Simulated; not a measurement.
# Lattice dynamics of SmB2 (P6/mmm), part 3 of 3

How does SmB2 (P6/mmm) vibrate, and is this structure a minimum?

DFT PBEsol, scalar-relativistic, plane waves, PAW.

So far. Step 8 (Relaxing to small forces for the phonons): The forces vanish by symmetry and the pressure is -0.002 GPa, within the tolerances set. The cell now holds 12.15 Å³/atom. Step 9 (Modes at Γ): Before it was imposed, the acoustic sum rule was missed by 2.2e-5 eV/Å². Small misses are needed for a sound result but don't prove that mesh and cutoff are converged. The lowest optical mode is real, 277 cm⁻¹. The relaxed cell has a = 3.209, c = 4.086 Å (conventional setting).

In doubt: a part-filled 4f shell, where there is one, can sit in one of many states, so energies may not be the lowest and differences between runs may mislead; derivatives with an open 4f shell can jump between states, which bears on forces and vibrations.

## 10. The dispersion

Stability and thermal properties need the whole zone. Linear response on a 3×3×4 q mesh gives force constants as far as a supercell of that size would.

input.yaml

```yaml
crystal:
  lattice:
    - [3.2094846073, 0.0, 0.0]
    - [-1.6047423036, 2.7794952029, 0.0]
    - [0.0, 0.0, 4.0861234538]
  atoms:
    - { symbol: Sm, position: [0.0, 0.0, 0.0], spin: 5.91 }
    - { symbol: B, position: [0.3333333333, 0.6666666667, 0.5] }
    - { symbol: B, position: [0.6666666667, 0.3333333333, 0.5] }
kpoints:
  mp_grid: { grid: [15, 15, 12] }
hamiltonian:
  xc: pbesol
scf:
  occupations: { method: gaussian, width: 0.15 }
output:
  eigenvalues: true
  populations: true
magnetization:
  spin_polarized: true
phonons:
  method: dfpt
  qmesh: [3, 3, 4]
  temperatures: { t_max: 1000, t_step: 50 }
  qpath:
    path:
      - [[0.0, 0.0, 0.0], [0.5, 0.0, 0.0], [0.33333333, 0.33333333, 0.0], [0.0, 0.0, 0.0], [0.0, 0.0, 0.5], [0.5, 0.0, 0.5], [0.33333333, 0.33333333, 0.5], [0.0, 0.0, 0.5]]
      - [[0.5, 0.0, 0.5], [0.5, 0.0, 0.0]]
      - [[0.33333333, 0.33333333, 0.5], [0.33333333, 0.33333333, 0.0]]
    npoints: 10
```

Run with:

```bash
$ dft run input.yaml --threads 4 --pin off --max-ram 14336MiB --backend cpu --events-out ev --progress --plain --runs-dir out
```

Numbers of over 12 decimals in the logs are rounded to 6 here.

The program printed:

```text
Warning: phonons: the dynamical matrix that this run interpolates holds no multipole term above the dipole-dipole one, and a site of this crystal is no centre of inversion, so its interpolated transverse optical and acoustic branches and sound speeds can stay off near Gamma, and the density of states and the thermodynamics with them. What a run solves at a wave vector of phonons.qpoints, Gamma apart, where the deck admits one, is free of this, and under fd what a larger phonons.supercell samples
[...]
Crystal: 3 atoms, lattice volume = 36.451 Å³
Basis set: ecut = 420 eV, 745 PW (Γ), exchange–correlation on 48×48×60 points (8 copies of the dense FFT grid, shifted against one another)
Bands: 19, of which v1, the nominal top of the filled ones, is band 11 counted from 1 (10 counted from 0)
Symmetry: 24 space group operations
[...]
k-points: 189 of 2700
[...]
Starting moments: Σ|m| = 5.91 μB on 1 of 3 sites
[...]
SCF 1 converged in 14 iterations: F = -8451.065293 eV  dr2 = 1.05e-8
[...]
SCF iter   9: F=-8451.065293 eV  HF=-8451.065293 eV  |F-HF|=1.82e-12  |Δ(HF+E_count)|=  3.64e-12  Δρ=5.77e-8 (↑5.77e-8 ↓7.49e-9)  dr2=1.17e-12  dr2_m=2.82e-13  M=5.700 μB ∫|m|=5.899 μB  ethr=1.00e-12  ⟨swp⟩=3.0  Hψ=23708  notcnv=0
SCF 2 converged in 9 iterations: F = -8451.065293 eV  dr2 = 1.17e-12
[...]
SCF iter   1: F=—  HF=-8451.065293 eV  |F-HF|=—  |Δ(HF+E_count)|=         —  Δρ=2.92e-7 (↑2.92e-7 ↓5.22e-8)  dr2=1.68e-11  dr2_m=9.49e-12  M=5.700 μB ∫|m|=5.899 μB  β_m=0.30  ethr=5.61e-9  ⟨swp⟩=4.0  Hψ=55048  notcnv=0
eigensolver tolerance schedule: the retry pair's looser diagonalisation over-reported the residual by 73575.08 of it (diagonalisation noise at 0.15 of the residual, at the tolerance the schedule requests for it); recorded, not acted on — ethr = c·dr2/N_el stays at c = 1.0e-1
SCF iter   2: F=—  HF=-8451.065293 eV  |F-HF|=—  |Δ(HF+E_count)|=   2.76e-8  Δρ=1.28e-6 (↑1.28e-6 ↓1.34e-7)  dr2=5.85e-10  dr2_m=1.39e-10  M=5.700 μB ∫|m|=5.899 μB  β_m=0.30  ethr=1.00e-12  ⟨swp⟩=2.8  Hψ=12933  notcnv=0
SCF iter   3: F=-8451.065293 eV  HF=-8451.065293 eV  |F-HF|=0.00e0  |Δ(HF+E_count)|=  3.09e-11  Δρ=2.16e-8 (↑2.16e-8 ↓1.75e-8)  dr2=8.69e-13  dr2_m=3.29e-14  M=5.700 μB ∫|m|=5.899 μB  ethr=1.00e-12  ⟨swp⟩=2.5  Hψ=21787  notcnv=0
SCF 3 converged in 3 iterations: F = -8451.065293 eV  dr2 = 8.69e-13
phonons: the bands overlap, so this run is a metal and interpolates without the dipole-dipole term. If the crystal is really an insulator or semiconductor, its LO-TO splitting is missing
NSCF: frozen V_eff on 189 k-points
[...]
DFPT response loops at q = (0, 0, 0) (fractional): preconditioner auto → Kerker (q_TF=auto, 2.508 Å⁻¹) (partly filled bands, converged f_vac=0.000); β = 1.00, the filter's whole step (`scf.mixing.beta` (0.30) is not read by the response loops under this deck's `scf.mixing.preconditioner`; to damp them name `kerker` or `kerker_dos`, under which they read `scf.mixing.beta`, and type it under 1.00, their step now; both keys bind the ground state too); Broyden in place of MSR1
[...]
SCF converged after 9 iterations
Magnetization: 5.7005 μB (13.8502 up, 8.1498 down)
Absolute magnetization: 5.8998 μB (∫|ρ↑−ρ↓|, with the PAW one-centre terms)
[...]
Per-site moments (μB) at R_I (Å): [(5.369589, 1.137760), (-0.030289, 0.764361), (-0.030289, 0.764361)]
Free energy (F): -8451.065293 eV
[...]
Internal energy: -8450.966461 eV  (E = F + TS)
E sigma→0 (E₀):  -8451.015877 eV
Entropy (-TS):   -0.098833 eV (-32.944 meV/atom)
Fermi energy:    14.304517 eV
[...]
--- Band table (eV; the first three rows and the last of 378) ---
  k-point 0 ↑: bands = [... 7 lower, 13.5780, 13.9256, 13.9256, 14.0149, 14.0149, 14.0189, 14.0189, 14.2316, ... 4 higher]
  k-point 1 ↑: bands = [... 7 lower, 13.5778, 13.8070, 13.8070, 14.0247, 14.0247, 14.1806, 14.1806, 14.2316, ... 4 higher]
  k-point 2 ↑: bands = [... 7 lower, 13.6627, 13.6924, 13.6924, 14.0413, 14.0413, 14.2316, 14.4343, 14.4343, ... 4 higher]
  k-point 188 ↓: bands = [... 7 lower, 14.8225, 14.8225, 17.4645, 17.6302, 17.6302, 17.7612, 17.7612, 17.7739, ... 4 higher]
--- Phonons (Γ-DFPT): 4 representative perturbations + reference (Σ response iterations 12) ---
  ASR residual: 4.759e-5 → 0.000e0 eV/Å²; symmetrization residual: 3.204e-7 eV/Å²
  ASR residual per site (eV/Å²): 4.76e-5 2.52e-6 2.52e-6
  Γ frequencies (cm⁻¹): 0.00 0.00 0.00 277.32 277.32 317.88 558.89 558.89 590.89
--- Phonons (arbitrary-q DFPT): 9 irreducible q on the 3×3×4 mesh ---
  q = [0.0000, 0.0000, 0.0000] (star 1, of the zone-centre solve; hermiticity 7.37e-8, symmetrization 3.48e-11): -0.00 -0.00 0.00 277.32 277.32 317.88 558.89 558.89 590.89
  q = [0.0000, 0.0000, 0.2500] (star 2, 4 solved perturbations in 2184 linear systems a pass and spin channel, the states on 768 of 2700 k-point pairs; hermiticity 8.70e-8, symmetrization 1.64e-9): 76.35 76.35 103.64 269.90 269.90 335.18 545.09 545.09 570.02
[...]
q = [0.0000, 0.3333, 0.0000] (star 6, 6 solved perturbations on 840 of 2700 k-point pairs; hermiticity 6.01e-8, symmetrization 2.75e-10): 74.73 112.38 134.58 383.43 393.82 495.66 541.94 582.32 640.94
[...]
sum rule: each row above includes the acoustic sum rule's correction from the zone centre's row sums; it moved no ω² by more than (0.29 cm⁻¹)²
  mesh force constants: q→R imaginary residual 0.00e0; ASR residual 4.759e-5 → 0.000e0 eV/Å²; symmetrization residual 1.243e-14 eV/Å²
  interpolated dispersion: 93 rows × 9 modes
  density of states and harmonic sums: on the 24×24×16 q-mesh, interpolated from the force constants of a 3×3×4 supercell (no non-analytic term)
  largest difference from the sums on the solved wave vectors: F 1.90e-2 eV, S 2.61e-5 and C_V 7.15e-6 eV/K
  zero-point energy: 0.206463 eV/cell   skipped modes (ω ≤ 0): 3   left out of the sums: 3.62e-5 of the cell's modes: C_V's classical limit lies that fraction below 3 k_B per atom; for a crystal, a wire or a layer, F and S can be off by more, and a phonons.interpolated_qmesh denser along its periods is the remedy for the sampling
--- Löwdin populations: 3 sites ---
  site symbol       q [e]    m [muB]
     0     Sm     15.8351     5.7937
     1      B      3.0698    -0.0497
     2      B      3.0698    -0.0497
  spilling = 0.001151 (of n_electrons = 22.000000)
```

Wall time 16 min (4 threads of Arm Neoverse V1, shared host); peak memory 4.9 GiB.

This step gave:

```yaml
sum_rule_residual_before_enforcement: 4.76e-5 eV/Å²
lowest_frequency_on_the_path: 0 cm⁻¹
highest_frequency_on_the_path_or_at_a_solved_wavevector: 650.4 cm⁻¹
mean_frequency: 370.1 cm⁻¹
debye_temperature_second_moment: 785 K
logarithmic_mean_frequency: 291.8 cm⁻¹
lowest_mode_on_the_q_mesh_acoustic_modes_at_gamma_apart: 74.73 cm⁻¹
zero_point_energy_per_atom: 68.82 meV
heat_capacity_at_300_k: 18.60 J/(mol atoms K)
vibrational_entropy_at_300_k: 20.24 J/(mol atoms K)
edges_of_the_widest_gap_between_branches_on_path_and_mesh: 149, 260.1 cm⁻¹
```

Frequencies (cm⁻¹) solved at each irreducible wavevector; negative means imaginary. Frequencies by wavevector, by row:

```csv
q in reciprocal lattice units,star,mode 1,mode 2,mode 3,mode 4,mode 5,mode 6,mode 7,mode 8,mode 9
0 0 0,1,0,0,0,277.3,277.3,317.9,558.9,558.9,590.9
0 0 0.25,2,76.3,76.3,103.6,269.9,269.9,335.2,545.1,545.1,570
0 0 -0.5,1,113.2,113.2,141.1,260.1,260.1,358.2,541.7,541.7,573.6
0 0.3333 0,6,74.7,112.4,134.6,383.4,393.8,495.7,541.9,582.3,640.9
0 0.3333 0.25,12,90,94.3,126.6,378.4,395.9,497.2,538.8,585,638.6
0 0.3333 -0.5,6,88.5,103.2,109.4,378.8,397.8,500.5,543.9,584.6,635.3
0.3333 0.3333 0,2,118.5,125.3,125.3,471.6,471.6,548,548,581.1,582
0.3333 0.3333 0.25,4,109.3,121.8,121.8,462.1,462.1,556.7,556.7,571.6,578.1
0.3333 0.3333 -0.5,2,89.2,117,117,456.8,456.8,556.8,565.2,565.2,574.1
```

Interpolated from a 3×3×4 q mesh. Phonon branches along the path, in cm⁻¹:

```csv
point,branch 1,branch 2,branch 3,branch 4,branch 5,branch 6,branch 7,branch 8,branch 9
Γ,0,0,0,277,277,318,559,559,591
halfway,64,99,117,352,355,430,564,581,621
M,84,119,149,437,441,497,561,573,650
halfway,100,119,142,448,479,493,554,579,629
K,118,125,125,472,472,548,548,581,582
halfway,76,106,122,365,387,452,555,586,627
Γ,0,0,0,277,277,318,559,559,591
halfway,76,76,104,270,270,335,545,545,570
A,113,113,141,260,260,358,542,542,574
halfway,87,105,118,355,364,434,561,579,613
L,101,102,102,413,445,508,567,578,645
halfway,95,109,110,422,487,495,559,575,626
H,89,117,117,457,457,557,565,565,574
halfway,85,107,113,369,390,455,554,582,622
A,113,113,141,260,260,358,542,542,574
jump to L,101,102,102,413,445,508,567,578,645
halfway,93,112,128,423,441,499,565,579,649
M,84,119,149,437,441,497,561,573,650
jump to H,89,117,117,457,457,557,565,565,574
halfway,109,122,122,462,462,557,557,572,578
K,118,125,125,472,472,548,548,581,582
```

The phonon branches as a text plot (rows in cm⁻¹):

```
    637 |    ******    ***             *****    **     *****
    610 |   *      * **               *     ** *  **
    583 |*********************** ************** *****************
    556 |** ** *******   * ******  ****  *******  **** **********
    528 |     *     *****        **    **    * ***    *
    501 |     ******  * *              * ****    *     *****
    474 |    *    ****                     * * **             ***
    447 |       **** *** *            *  **  ***  *    *******
    420 |   *  *       **               *****    * *   ****
    393 |     *         **           * **       ***
    366 |   **           **      ******           *****
    339 |  **             *    **   **             *
    312 |***              *****     *               **
    285 |**                *****   *                 *
    257 |                       ****                  *
    230 |
    203 |
    176 |
    149 |     ******              **                  *   **
    122 |   **************      *******     *********** *********
     95 |  *** ****   *****    ***  ****************** *******
     68 | *****          ***   *
     41 |***              *** *
     14 |*                  **
         Γ      M   K        Γ    A      L    H      A|L  M|H   K
```

Tetrahedra on a 24×24×16 mesh, mean over bins of 10 cm-1. Interpolated from a 3×3×4 q mesh. The phonon density of states by wavenumber; read off at these points:

```csv
wavenumber (cm⁻¹),phonon density of states (1/cm⁻¹/cell)
5,1.0e-5
25,5.0e-4
45,0.00216
55,0.0041
75,0.0155
95,0.0486
105,0.0640
115,0.0597
125,0.0376
145,0.00527
165,0
185,0
195,0
215,0
235,0
255,0
265,6.5e-4
285,0.00317
305,0.0035
325,0.00642
335,0.00824
355,0.0144
375,0.0134
395,0.0141
405,0.0155
415,0.0182
425,0.0172
445,0.0150
465,0.00853
475,0.00944
495,0.0146
505,0.0214
515,0.0205
535,0.0214
545,0.0246
565,0.0285
585,0.0562
605,0.00749
615,0.0103
635,0.0283
655,3.1e-4
```

The partial phonon density of states has structure finer than the step of the table below, so its rows give means over 20 cm⁻¹, whole bins alone (the curve runs from -10 to 680 cm⁻¹). Peaks (cm⁻¹: height): B 415.2: 0.0180, 580.1: 0.0606, 636.5: 0.0257; Sm 107.2: 0.0617.

Phonopy on the run's constants, 21x21x13 mesh, Gaussian sigma 4.9 cm-1. Interpolated from a 3×3×4 q mesh. The partial phonon density of states by wavenumber; means over each step; values in 1/cm⁻¹/cell:

```csv
wavenumber (cm⁻¹),B,Sm
0,2.8e-6,2.9e-5
20,4.4e-5,3.6e-4
40,1.7e-4,0.00162
60,4.4e-4,0.00596
80,0.00108,0.0234
100,0.00107,0.0536
120,5.5e-4,0.0468
140,1.2e-4,0.0143
160,1.6e-6,4.2e-4
180,0,0
200,0,0
220,0,0
240,1.0e-6,0
260,4.9e-4,1.6e-5
280,0.00238,1.5e-4
300,0.00324,1.7e-4
320,0.00513,2.8e-4
340,0.00902,4.2e-4
360,0.0143,5.8e-4
380,0.0125,4.6e-4
400,0.0143,4.0e-4
420,0.0171,3.2e-4
440,0.0159,1.2e-4
460,0.0100,4.9e-5
480,0.0109,4.8e-5
500,0.0179,4.8e-5
520,0.0168,4.4e-5
540,0.0218,6.9e-5
560,0.0312,9.7e-5
580,0.0463,1.6e-4
600,0.0103,2.1e-5
620,0.0143,1.9e-5
640,0.0207,2.5e-5
660,0.00201,9.8e-7
```

Harmonic thermodynamic functions per atom, from the density of states. Interpolated from a 3×3×4 q mesh. Thermodynamic functions, by row:

```csv
T (K),F_vib (meV/atom),S (J/mol-atom/K),C_V (J/mol-atom/K)
0,68.82,0,0
50,68.55,1.939,4.177
100,66.45,6.077,7.858
200,56.23,13.54,14.3
300,38.65,20.24,18.6
400,14.64,25.94,20.91
500,-14.81,30.76,22.2
600,-48.88,34.88,22.98
700,-86.92,38.46,23.47
800,-128.4,41.62,23.8
900,-173.1,44.43,24.03
1000,-220.5,46.97,24.2
```

Harmonic mean-square displacement, third of the trace. Interpolated from a 3×3×4 q mesh. Mean square displacements, by row:

```csv
T (K),Sm1 U_eq (Å²),B2 U_eq (Å²),B3 U_eq (Å²)
0,0.0011,0.00341,0.00341
100,0.00192,0.0037,0.0037
300,0.00509,0.00537,0.00537
600,0.01004,0.00908,0.00908
```

Symmetry leaves 9 wavevectors to solve. The lowest mode among them, the acoustic zeros apart, lies at q = (0, 0.333, 0) and is real, 74.7 cm⁻¹.

## 11. What came out

```
space group after relaxation (within 0.01 Å)            : P6/mmm
volume per atom                                         : 12.2 Å³
electronic character                                    : no gap on this mesh
highest optical mode at the zone centre (no LO-TO term) : 591 cm⁻¹
lowest optical zone-centre mode                         : 277 cm⁻¹
lowest mode on the q mesh (acoustic modes at Γ apart)   : 74.7 cm⁻¹
highest frequency on the path or at a solved wavevector : 650 cm⁻¹
zero-point energy per atom                              : 68.8 meV
heat capacity at 300 K                                  : 18.6 J/(mol atoms K)
vibrational entropy at 300 K                            : 20.2 J/(mol atoms K)
Debye temperature (second moment)                       : 785 K
imaginary modes on the 3×3×4 q mesh                     : none
net magnetic moment of the cell as run                  : 5.70 μB
```

What this shows: The structure is a minimum as far as tested: no mode is imaginary at the 9 irreducible wavevectors of the 3×3×4 mesh, and the softest away from the acoustic zeros lies at 75 cm⁻¹. The optical modes at Γ span 277 to 591 cm⁻¹. The highest mode in this list at Γ, 590.9 cm⁻¹, is mostly motion of B (100 % of the kinetic energy). On the path and the mesh, the widest gap between branches runs from 149 to 260 cm⁻¹. The magnetic state is the one that the run reached from its starting moments; a lower one was not ruled out. With no gap, or one that is small against the smearing, the frequencies hang on the k mesh and the smearing, most of all near Kohn anomalies. The 4f shell is treated without a U, so valence and screening may be off. Spin-orbit coupling is left out, which can matter for the heavy elements here. These are harmonic frequencies at zero temperature: anharmonic shifts, linewidths and thermal expansion are left out.

[Logs are printed without paths, hosts, clocks, repeated set-up lines and the standing remarks that a program may print on its own settings, such as how far it seeks lower states.]

[Hosts, paths, dates, database ids (printed as entryN), source tags and the programs' standing remarks are cut or masked in the printed files.]
